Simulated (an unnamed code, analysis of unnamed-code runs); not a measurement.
**N_C under the (001) surface of MgAl2C2: energy against depth**

Question: does neutral N_C prefer the (001) surface of MgAl2C2 or the inside, and by how much? The same defect is put at one site in each of several layers from the top towards the middle of one slab. Model: a cell of 90 host atoms with 1 C taken out and 1 N put in.

Main program and level: unnamed code; plane-wave PAW DFT, PBE; a slab with vacuum, neutral defects.

## (1) The structure

The cell holds 90 atoms: 18 Mg, 36 Al, 35 C and 1 N. Cell: a = 10.172 Å, b = 10.172 Å, c = 23.000 Å, α = 90.0°, β = 90.0°, γ = 120.0°. It derives from MgAl2C2 (space group P-3m1), repeated 3×3×1. Vacuum lies along c. Nearest the centre at fractional (0.556, 0.446, 0.697): N49 at 0.00 Å, Al75 at 2.00 Å, Al35 at 2.00 Å, Al45 at 2.00 Å, Mg72 at 2.53 Å, Mg82 at 2.53 Å, Mg42 at 2.53 Å, C89 at 3.39 Å.

Coordinates:

```xyz
90
Lattice="10.1719 0.0000 0.0000 -5.0860 8.8092 0.0000 0.0000 0.0000 23.0000" Properties=species:S:1:pos:R:3
Mg   -0.0048    0.0105    8.5877
Mg   -0.0036    0.0105   14.4204
Al   -0.0043    1.9681   10.6275
Al    1.6903    0.9891    6.5706
Al   -0.0032    1.9679   16.4381
Al    1.6911    0.9892   12.3807
C     1.6909    0.9893   10.1667
C    -0.0052    1.9678    6.9827
C     1.6920    0.9891   16.0262
C    -0.0040    1.9681   12.8420
Mg   -1.7003    2.9467    8.5880
Mg   -1.6987    2.9467   14.4208
Al   -1.6997    4.9043   10.6279
Al   -0.0052    3.9254    6.5705
Al   -1.6988    4.9045   16.4379
Al   -0.0041    3.9256   12.3808
C    -0.0043    3.9257   10.1667
C    -1.7004    4.9043    6.9823
C    -0.0035    3.9255   16.0262
C    -1.6995    4.9044   12.8418
Mg   -3.3952    5.8832    8.5880
Mg   -3.3947    5.8830   14.4205
Al   -3.3950    7.8408   10.6275
Al   -1.7004    6.8619    6.5705
Al   -3.3941    7.8406   16.4380
Al   -1.6997    6.8620   12.3811
C    -1.6998    6.8619   10.1666
C    -3.3957    7.8407    6.9826
C    -1.6988    6.8620   16.0260
C    -3.3949    7.8408   12.8421
Mg    3.3861    0.0103    8.5878
Mg    3.3866    0.0105   14.4207
Al    3.3863    1.9680   10.6275
Al    5.0810    0.9891    6.5703
Al    3.3871    1.9681   16.4381
Al    5.0816    0.9891   12.3809
C     5.0815    0.9890   10.1666
C     3.3857    1.9678    6.9822
C     5.0826    0.9894   16.0261
C     3.3864    1.9680   12.8420
Mg    1.6905    2.9469    8.5878
Mg    1.6916    2.9468   14.4201
Al    1.6910    4.9044   10.6276
Al    3.3857    3.9253    6.5703
Al    1.6919    4.9044   16.4380
Al    3.3866    3.9256   12.3808
C     3.3864    3.9257   10.1666
C     1.6903    4.9040    6.9822
N     3.3872    3.9256   16.0261
C     1.6912    4.9044   12.8420
Mg   -0.0049    5.8830    8.5878
Mg   -0.0035    5.8833   14.4206
Al   -0.0045    7.8406   10.6277
Al    1.6904    6.8617    6.5705
Al   -0.0035    7.8409   16.4380
Al    1.6911    6.8619   12.3808
C     1.6909    6.8619   10.1664
C    -0.0050    7.8406    6.9821
C     1.6918    6.8620   16.0260
C    -0.0043    7.8406   12.8418
Mg    6.7763    0.0100    8.5882
Mg    6.7777    0.0104   14.4202
Al    6.7769    1.9677   10.6278
Al    8.4714    0.9889    6.5707
Al    6.7780    1.9680   16.4380
Al    8.4726    0.9891   12.3807
C     8.4724    0.9891   10.1668
C     6.7762    1.9679    6.9824
C     8.4734    0.9893   16.0261
C     6.7771    1.9677   12.8419
Mg    5.0815    2.9466    8.5878
Mg    5.0823    2.9466   14.4209
Al    5.0819    4.9042   10.6277
Al    6.7763    3.9255    6.5704
Al    5.0825    4.9043   16.4380
Al    6.7772    3.9253   12.3811
C     6.7771    3.9253   10.1666
C     5.0810    4.9042    6.9822
C     6.7778    3.9256   16.0259
C     5.0820    4.9043   12.8419
Mg    3.3861    5.8828    8.5880
Mg    3.3868    5.8833   14.4206
Al    3.3863    7.8406   10.6275
Al    5.0809    6.8618    6.5705
Al    3.3872    7.8408   16.4378
Al    5.0818    6.8619   12.3808
C     5.0817    6.8618   10.1667
C     3.3856    7.8405    6.9825
C     5.0825    6.8619   16.0258
C     3.3864    7.8407   12.8419
```

The cell's shortest repeat is 10.2 Å.

## (2) The clean slab

The slab is cut stoichiometric, symmetric and without a dipole, at the in-plane lattice of the database's bulk structure, and all its atoms relax. Miller indices refer to pymatgen's conventional standard cell, whose axes can be ordered otherwise than in the space-group symbol.

The input, slab/input.yaml:

```yaml
crystal:
  lattice:
    - [3.390646, 0.0, 0.0]
    - [-1.695323, 2.936386, 0.0]
    - [0.0, 0.0, 23.0]
  atoms:
    - { symbol: Mg, position: [0.0, 0.0, 0.3733975] }
    - { symbol: Mg, position: [0.0, 0.0, 0.6266025] }
    - { symbol: Al, position: [0.3333333, 0.6666667, 0.4620215] }
    - { symbol: Al, position: [0.6666667, 0.3333333, 0.2847734] }
    - { symbol: Al, position: [0.3333333, 0.6666667, 0.7152266] }
    - { symbol: Al, position: [0.6666667, 0.3333333, 0.5379785] }
    - { symbol: C, position: [0.6666667, 0.3333333, 0.4417831] }
    - { symbol: C, position: [0.3333333, 0.6666667, 0.3050119] }
    - { symbol: C, position: [0.6666667, 0.3333333, 0.6949881] }
    - { symbol: C, position: [0.3333333, 0.6666667, 0.5582169] }
basis:
  ecutwfc: 420
  xc_grid: 2
hamiltonian:
  xc: pbe
  pseudopotentials: { kind: paw, paw: { folder: soft_1 } }
kpoints:
  mp_grid: { grid: [6, 6, 1] }
scf:
  occupations: { method: fermi_dirac, width: 0.01 }
  max_iter: 80
relax:
  f_tol: 0.01
  max_steps: 100
  random_displacement: { amplitude: 0.03, seed: 8813 }
output:
  forces: true
  eigenvalues: true
```

Launch:

```bash
dft run input.yaml --threads 32 --pin off --max-ram 84787MiB --backend cuda --events-out ev --progress --plain --runs-dir out --max-vram 78GiB
```

Numbers of over 12 decimals in the logs are rounded to 6 here.

What it wrote:

```text
[...]
Engine: dft, aarch64-unknown-linux-gnu
[...]
Pseudopotential: Mg, paw, valence charge 10, recommended cutoff 420 eV (normal), soft_1/Mg.paw
Pseudopotential: Al, paw, valence charge 3, recommended cutoff 420 eV (normal), soft_1/Al.paw
Pseudopotential: C, paw, valence charge 4, recommended cutoff 420 eV (normal), soft_1/C.paw
Functional definition: PBE
[...]
Crystal: 10 atoms, lattice volume = 228.994 Å³
Basis set: ecut = 420 eV, 4505 PW (Γ), exchange–correlation on 48×48×320 points (8 copies of the dense FFT grid, shifted against one another)
Bands: 34, of which v1, the nominal top of the filled ones, is band 24 counted from 1 (23 counted from 0)
[...]
k-points: 20 of 36 (time reversal used)
[...]
Functional: x = pbe(κ = 0.804, μ = 0.219515), c = pbe(β = 0.066725)
SCF iter   1: F=—  HF=-7011.016977 eV  |F-HF|=—  |Δ(HF+E_count)|=         —  Δρ=9.38e-2  dr2=3.74e1  ethr=3.10e-3  ⟨swp⟩=9.2  Hψ=3768  notcnv=0
[...]
SCF iter   7: F=-7000.504875 eV  HF=-7000.504875 eV  |F-HF|=5.00e-8  |Δ(HF+E_count)|=   9.13e-8  Δρ=4.18e-6  dr2=7.91e-8  ethr=2.08e-10  ⟨swp⟩=10.2  Hψ=3286  notcnv=0
SCF 4 converged in 7 iterations: F = -7000.504875 eV  dr2 = 7.91e-8
relax step   4: F+E_penalty+E_count = -7000.50487465 eV  Δ(F+E_penalty+E_count) = -2.217e-4 eV  max|allowed force component| = 2.728e-3 eV/Å  Δτ_max = 0.0053 Å  (7 SCF iters, accepted)
SCF converged after 7 iterations
Free energy (F): -7000.504875 eV
[...]
Fermi energy:    3.158817 eV
--- Per-component energies (eV) ---
[...]
--- Forces (eV/Å), atoms counted from 1 ---
[...]
--- Band table (eV; the first three rows and the last of 20) ---
[...]
--- Relaxed structure (4 steps of the walk, 4 accepted, 0 SCFs on fresh bases) ---
[...]
```

The job ended after 4.1 s (1 × NVIDIA GB200 with 32 threads of Arm Neoverse V2, shared host; peak memory 1.1 GiB).

Relaxation path:

```csv
step,energy less that of the first step (eV),largest force component (eV/Å)
1,0.0000,0.5802
2,-0.0565,0.3233
3,-0.0701,0.0354
4,-0.0703,0.0027
```

The atoms that moved most (Å, from the sites as typed, ahead of the random displacement, the mean shift of all atoms taken out):

```csv
atom,dx,dy,dz,length
C8,0.000,0.001,-0.037,0.037
C9,0.000,0.000,0.037,0.037
Al5,0.000,0.000,-0.017,0.017
Al4,0.000,0.001,0.017,0.017
```

With the common shift taken out, atoms move by up to 0.04 Å from the bulk-cut sites, and by up to 0.04 Å along the normal.

On a dense mesh the slab's energy differs by 2 meV an atom, so the sampling is kept; the layers are compared at one sampling, where most of this error should cancel, which was not tested.

## (3) Does the supercell reconstruct?

The clean supercell is relaxed from displaced atoms, since a reconstruction that only the larger cell allows would otherwise be counted to the defect.

The input, pristine.relax/input.yaml:

```yaml
crystal:
  lattice:
    - [10.171938, 0.0, 0.0]
    - [-5.085969, 8.809158, 0.0]
    - [0.0, 0.0, 23.0]
  atoms:
    - { symbol: Mg, position: [0.00016698, 0.00122197, 0.37338897] }
    - { symbol: Mg, position: [0.00015873, 0.00111446, 0.62698103] }
    - { symbol: Al, position: [0.11128906, 0.22339475, 0.46208298] }
    - { symbol: Al, position: [0.22239336, 0.11235981, 0.28568205] }
[... 80 atom lines left out ...]
    - { symbol: Al, position: [0.77793946, 0.89000503, 0.71468118] }
    - { symbol: Al, position: [0.88905961, 0.77893424, 0.5382909] }
    - { symbol: C, position: [0.88906934, 0.77895032, 0.44203197] }
    - { symbol: C, position: [0.77794924, 0.89013892, 0.30359169] }
    - { symbol: C, position: [0.88905294, 0.77889604, 0.69676981] }
    - { symbol: C, position: [0.77794756, 0.89004537, 0.55834266] }
basis:
  ecutwfc: 420
  xc_grid: 2
hamiltonian:
  xc: pbe
  pseudopotentials: { kind: paw, paw: { folder: soft_1 } }
kpoints:
  mp_grid: { grid: [2, 2, 1] }
scf:
  occupations: { method: fermi_dirac, width: 0.01 }
  max_iter: 80
output:
  forces: true
relax:
  f_tol: 0.015
  max_steps: 80
  random_displacement: { amplitude: 0.05, seed: 8822 }
```

What it wrote:

```text
[...]
Crystal: 90 atoms, lattice volume = 2060.943 Å³
Basis set: ecut = 420 eV, 40121 PW (Γ), exchange–correlation on 144×144×320 points (8 copies of the dense FFT grid, shifted against one another)
Bands: 306, of which v1, the nominal top of the filled ones, is band 216 counted from 1 (215 counted from 0)
[...]
k-points: 4
[...]
relax step   1: F+E_penalty+E_count = -63003.15160031 eV  Δ(F+E_penalty+E_count) = +0.000e0 eV  max|allowed force component| = 1.236e0 eV/Å  Δτ_max = 0.0000 Å  (10 SCF iters, dr2 threshold 5.63e-6 eV, [...]
[...]
SCF iter   2: F=—  HF=-63004.235271 eV  |F-HF|=—  |Δ(HF+E_count)|=   1.43e-1  Δρ=1.60e-3  dr2=7.80e-2  ethr=1.34e-4  ⟨swp⟩=3.8  Hψ=1373  notcnv=0  defer=340
[...]
SCF iter   6: F=-63004.214987 eV  HF=-63004.214993 eV  |F-HF|=5.71e-6  |Δ(HF+E_count)|=   5.52e-6  Δρ=2.43e-5  dr2=2.30e-5  ethr=2.21e-8  ⟨swp⟩=3.0  Hψ=3551  notcnv=0
SCF 2 converged in 6 iterations: F = -63004.214987 eV  dr2 = 2.30e-5
[...]
SCF 4 converged in 7 iterations: F = -63004.543872 eV  dr2 = 3.09e-8
[...]
relax step   4: F+E_penalty+E_count = -63004.54387197 eV  Δ(F+E_penalty+E_count) = -1.812e-3 eV  max|allowed force component| = 2.638e-3 eV/Å  Δτ_max = 0.0094 Å  (7 SCF iters, accepted)
SCF converged after 7 iterations
[...]
```

Wall time 4.2 s (1 × NVIDIA GB200 with 32 threads); peak memory 1.4 GiB; 19 s of CPU time.

Atoms end at most 0.00 Å from the small cell's positions, so the small cell's structure is at least a local minimum.

## (4) The defect, layer by layer

Each layer's defect is relaxed from random displacements. Layer 1 is shown in full.

The input, layer1_M1.relax/input.yaml:

```yaml
crystal:
  lattice:
    - [10.171938, 0.0, 0.0]
    - [-5.085969, 8.809158, 0.0]
    - [0.0, 0.0, 23.0]
  atoms:
    - { symbol: Mg, position: [0.00012283, 0.00118742, 0.37338022] }
    - { symbol: Mg, position: [0.00024273, 0.00118756, 0.62697385] }
    - { symbol: Al, position: [0.1112818, 0.22341576, 0.46206639] }
    - { symbol: Al, position: [0.22231639, 0.11227858, 0.28567948] }
    - { symbol: Al, position: [0.11138076, 0.22339483, 0.71470139] }
    - { symbol: Al, position: [0.22239813, 0.11228953, 0.53829047] }
    - { symbol: C, position: [0.22238753, 0.11230368, 0.44203069] }
    - { symbol: C, position: [0.1111803, 0.22337583, 0.30359448] }
    - { symbol: C, position: [0.222477, 0.1122764, 0.69679055] }
    - { symbol: C, position: [0.11130898, 0.22341088, 0.55834616] }
    - { symbol: Mg, position: [9.455e-05, 0.33450554, 0.37339214] }
    - { symbol: Mg, position: [0.00025015, 0.33450168, 0.62699075] }
    - { symbol: Al, position: [0.1112693, 0.55672985, 0.46208249] }
    - { symbol: Al, position: [0.22228581, 0.44559881, 0.28567177] }
    - { symbol: Al, position: [0.11136208, 0.55674561, 0.71469203] }
    - { symbol: Al, position: [0.22241299, 0.44562844, 0.53829688] }
    - { symbol: C, position: [0.22239554, 0.44563407, 0.44203013] }
    - { symbol: C, position: [0.11120216, 0.55672988, 0.3035775] }
    - { symbol: C, position: [0.22246646, 0.44562134, 0.69678918] }
    - { symbol: C, position: [0.11128903, 0.55673518, 0.55833934] }
    - { symbol: Mg, position: [0.00014663, 0.66785419, 0.37339203] }
    - { symbol: Mg, position: [0.00017898, 0.66782246, 0.62697635] }
    - { symbol: Al, position: [0.11127304, 0.89007437, 0.46206652] }
    - { symbol: Al, position: [0.22230401, 0.77894836, 0.28567252] }
    - { symbol: Al, position: [0.11135082, 0.89005436, 0.71469492] }
    - { symbol: Al, position: [0.22238516, 0.77896431, 0.53830727] }
    - { symbol: C, position: [0.2223655, 0.77894553, 0.44202534] }
    - { symbol: C, position: [0.11119573, 0.89005998, 0.30359064] }
    - { symbol: C, position: [0.22247017, 0.77896228, 0.69678375] }
    - { symbol: C, position: [0.11128105, 0.89007282, 0.55835288] }
    - { symbol: Mg, position: [0.33347535, 0.00117201, 0.37338314] }
    - { symbol: Mg, position: [0.33353795, 0.00119686, 0.62698781] }
    - { symbol: Al, position: [0.44461, 0.22340851, 0.46206634] }
    - { symbol: Al, position: [0.55565133, 0.11228155, 0.2856665] }
    - { symbol: Al, position: [0.44469269, 0.22341175, 0.71469957] }
    - { symbol: Al, position: [0.55570986, 0.11227526, 0.53830017] }
    - { symbol: C, position: [0.55569911, 0.11227314, 0.44202662] }
    - { symbol: C, position: [0.44453429, 0.22338125, 0.30357375] }
    - { symbol: C, position: [0.55581984, 0.11230991, 0.69678822] }
    - { symbol: C, position: [0.44461986, 0.22340597, 0.55834746] }
    - { symbol: Mg, position: [0.33345145, 0.33452428, 0.37338182] }
    - { symbol: Mg, position: [0.33355441, 0.33451616, 0.62695945] }
    - { symbol: Al, position: [0.44461531, 0.5567402, 0.46206911] }
    - { symbol: Al, position: [0.55564305, 0.44559294, 0.28566398] }
    - { symbol: Al, position: [0.44469595, 0.55673452, 0.71469435] }
    - { symbol: Al, position: [0.5557543, 0.44562866, 0.53829708] }
    - { symbol: C, position: [0.5557318, 0.44563723, 0.44202701] }
    - { symbol: C, position: [0.44451631, 0.55669653, 0.30357399] }
    - { symbol: "N", position: [0.55580847, 0.44562752, 0.69678554] }
    - { symbol: C, position: [0.4446346, 0.55673854, 0.55834799] }
    - { symbol: Mg, position: [0.33342708, 0.66782428, 0.37338419] }
    - { symbol: Mg, position: [0.33358001, 0.66785656, 0.62698297] }
    - { symbol: Al, position: [0.44458222, 0.89004721, 0.46207499] }
    - { symbol: Al, position: [0.55564134, 0.77892308, 0.28567545] }
    - { symbol: Al, position: [0.4446958, 0.89008091, 0.71469499] }
    - { symbol: Al, position: [0.55573181, 0.7789555, 0.53829671] }
    - { symbol: C, position: [0.55571117, 0.77895428, 0.4420171] }
    - { symbol: C, position: [0.44453582, 0.89005281, 0.30357018] }
    - { symbol: C, position: [0.55580346, 0.77896236, 0.6967841] }
    - { symbol: C, position: [0.44460974, 0.89005629, 0.55834034] }
    - { symbol: Mg, position: [0.66674143, 0.00113176, 0.37339795] }
    - { symbol: Mg, position: [0.66690355, 0.00118311, 0.62696711] }
    - { symbol: Al, position: [0.77792414, 0.22337547, 0.4620771] }
    - { symbol: Al, position: [0.88895401, 0.11225968, 0.28568395] }
    - { symbol: Al, position: [0.77804691, 0.22340355, 0.71469647] }
    - { symbol: Al, position: [0.889076, 0.11228082, 0.53829335] }
    - { symbol: C, position: [0.88905229, 0.11227616, 0.44203488] }
    - { symbol: C, position: [0.77786857, 0.22339518, 0.30358412] }
    - { symbol: C, position: [0.88916433, 0.11230057, 0.69678768] }
    - { symbol: C, position: [0.77793393, 0.22336641, 0.55834254] }
    - { symbol: Mg, position: [0.66680267, 0.33449143, 0.37338414] }
    - { symbol: Mg, position: [0.66687862, 0.3344875, 0.62699647] }
    - { symbol: Al, position: [0.77796446, 0.55672038, 0.46207497] }
    - { symbol: Al, position: [0.88898782, 0.44562138, 0.28567084] }
    - { symbol: Al, position: [0.77802165, 0.55673149, 0.71469383] }
    - { symbol: Al, position: [0.88905595, 0.44559064, 0.53830803] }
    - { symbol: C, position: [0.88905307, 0.44559402, 0.44202522] }
    - { symbol: C, position: [0.77787001, 0.55671867, 0.3035749] }
    - { symbol: C, position: [0.88913889, 0.44562705, 0.69677817] }
    - { symbol: C, position: [0.77797409, 0.55672832, 0.55834265] }
    - { symbol: Mg, position: [0.66679172, 0.66780801, 0.37339337] }
    - { symbol: Mg, position: [0.66688749, 0.66786103, 0.62698213] }
    - { symbol: Al, position: [0.77793422, 0.89005221, 0.46206692] }
    - { symbol: Al, position: [0.88897361, 0.77894155, 0.28567584] }
    - { symbol: Al, position: [0.7780358, 0.8900759, 0.71468689] }
    - { symbol: Al, position: [0.88906674, 0.77895489, 0.53829525] }
    - { symbol: C, position: [0.88905042, 0.77894475, 0.44202908] }
    - { symbol: C, position: [0.77785638, 0.89004108, 0.30358654] }
    - { symbol: C, position: [0.88913225, 0.77895002, 0.69677475] }
    - { symbol: C, position: [0.77794566, 0.89005947, 0.55834505] }
basis:
  ecutwfc: 420
  xc_grid: 2
hamiltonian:
  xc: pbe
  pseudopotentials: { kind: paw, paw: { folder: soft_1 } }
kpoints:
  mp_grid: { grid: [2, 2, 1] }
magnetization:
  spin_polarized: true
  initial_magnetization: 1
  spin_locking: { lock_magnetization: hard }
scf:
  occupations: { method: fermi_dirac, width: 0.01 }
  max_iter: 100
output:
  forces: true
relax:
  f_tol: 0.03
  max_steps: 90
  random_displacement: { amplitude: 0.05, seed: 8814 }
```

What it wrote:

```text
[...]
Crystal: 90 atoms, lattice volume = 2060.943 Å³
Basis set: ecut = 420 eV, 40121 PW (Γ), exchange–correlation on 144×144×320 points (8 copies of the dense FFT grid, shifted against one another)
[...]
SCF iter  14: F=-63137.027477 eV  HF=-63137.027478 eV  |F-HF|=1.17e-6  |Δ(HF+E_count)|=   1.12e-7  Δρ=3.68e-6 (↑3.68e-6 ↓3.41e-6)  dr2=1.73e-6  dr2_m=2.86e-8  M=1.000 μB ∫|m|=1.062 μB  ethr=2.11e-9  ⟨ [...]
SCF 1 converged in 14 iterations: F = -63137.027477 eV  dr2 = 1.73e-6
[...]
relax step   1: F+E_penalty+E_count = -63137.02747724 eV  Δ(F+E_penalty+E_count) = +0.000e0 eV  max|allowed force component| = 1.198e0 eV/Å  Δτ_max = 0.0000 Å  (14 SCF iters, dr2 threshold 2.25e-5 eV, [...]
[...]
SCF 2 converged in 7 iterations: F = -63138.144905 eV  dr2 = 8.57e-6
[...]
SCF 6 converged in 8 iterations: F = -63138.573631 eV  dr2 = 7.45e-9
relax step   6: F+E_penalty+E_count = -63138.57363119 eV  Δ(F+E_penalty+E_count) = -1.903e-3 eV  max|allowed force component| = 2.213e-2 eV/Å  Δτ_max = 0.0179 Å  (8 SCF iters, accepted)
SCF converged after 8 iterations
[...]
```

Elapsed: 11 s, on 1 × NVIDIA GB200 with 32 threads; peak memory 1.6 GiB.

Relaxation path:

```csv
step,energy less that of the first step (eV),largest force component (eV/Å)
1,0.0000,1.1985
2,-1.1174,0.7159
3,-1.4603,0.9015
4,-1.5202,0.4773
5,-1.5443,0.0745
6,-1.5462,0.0221
```

The atoms that moved most (Å, from the sites as typed, ahead of the random displacement, the mean shift of all atoms taken out):

```csv
atom,dx,dy,dz,length
Al75,-0.035,-0.019,0.258,0.261
Mg22,-0.090,-0.051,0.066,0.122
Mg72,0.064,0.033,-0.005,0.072
Mg42,-0.046,-0.026,-0.047,0.071
Mg82,0.057,0.040,-0.005,0.070
N49,-0.038,-0.023,-0.022,0.050
C79,-0.026,0.000,-0.042,0.049
C89,-0.013,-0.021,-0.042,0.049
```

Neighbours of N49 at the end:

```csv
atom,distance (Å)
Al45,1.953
Al35,1.953
Al75,2.081
Mg42,2.555
Mg72,2.570
Mg82,2.572
C19,3.331
C9,3.332
C39,3.366
C59,3.366
```

All relaxations:

```csv
layer,depth (Å),moment (μB),outcome,structures computed,largest displacement from the input (Å),time
1,0.41,1,converged,6,0.26,11 s
2,3.60,1,converged,7,0.23,13 s
```

The relaxation ends 17 meV an atom lower than the displaced start, with a largest force component of 0.022 eV/Å.

(Continued in part 2 of 2.)

[Logs are printed without paths, hosts, clocks, repeated set-up lines and the standing remarks that a program may print on its own settings, such as how far it seeks lower states.]

[Hosts, paths, dates, database ids (printed as entryN), source tags and the programs' standing remarks are cut or masked in the printed files.]

[Maps of the electrostatic potential energy from the unnamed code leave out the sawtooth potential of an applied field or a dipole correction, so their vacuum need not be flat.]
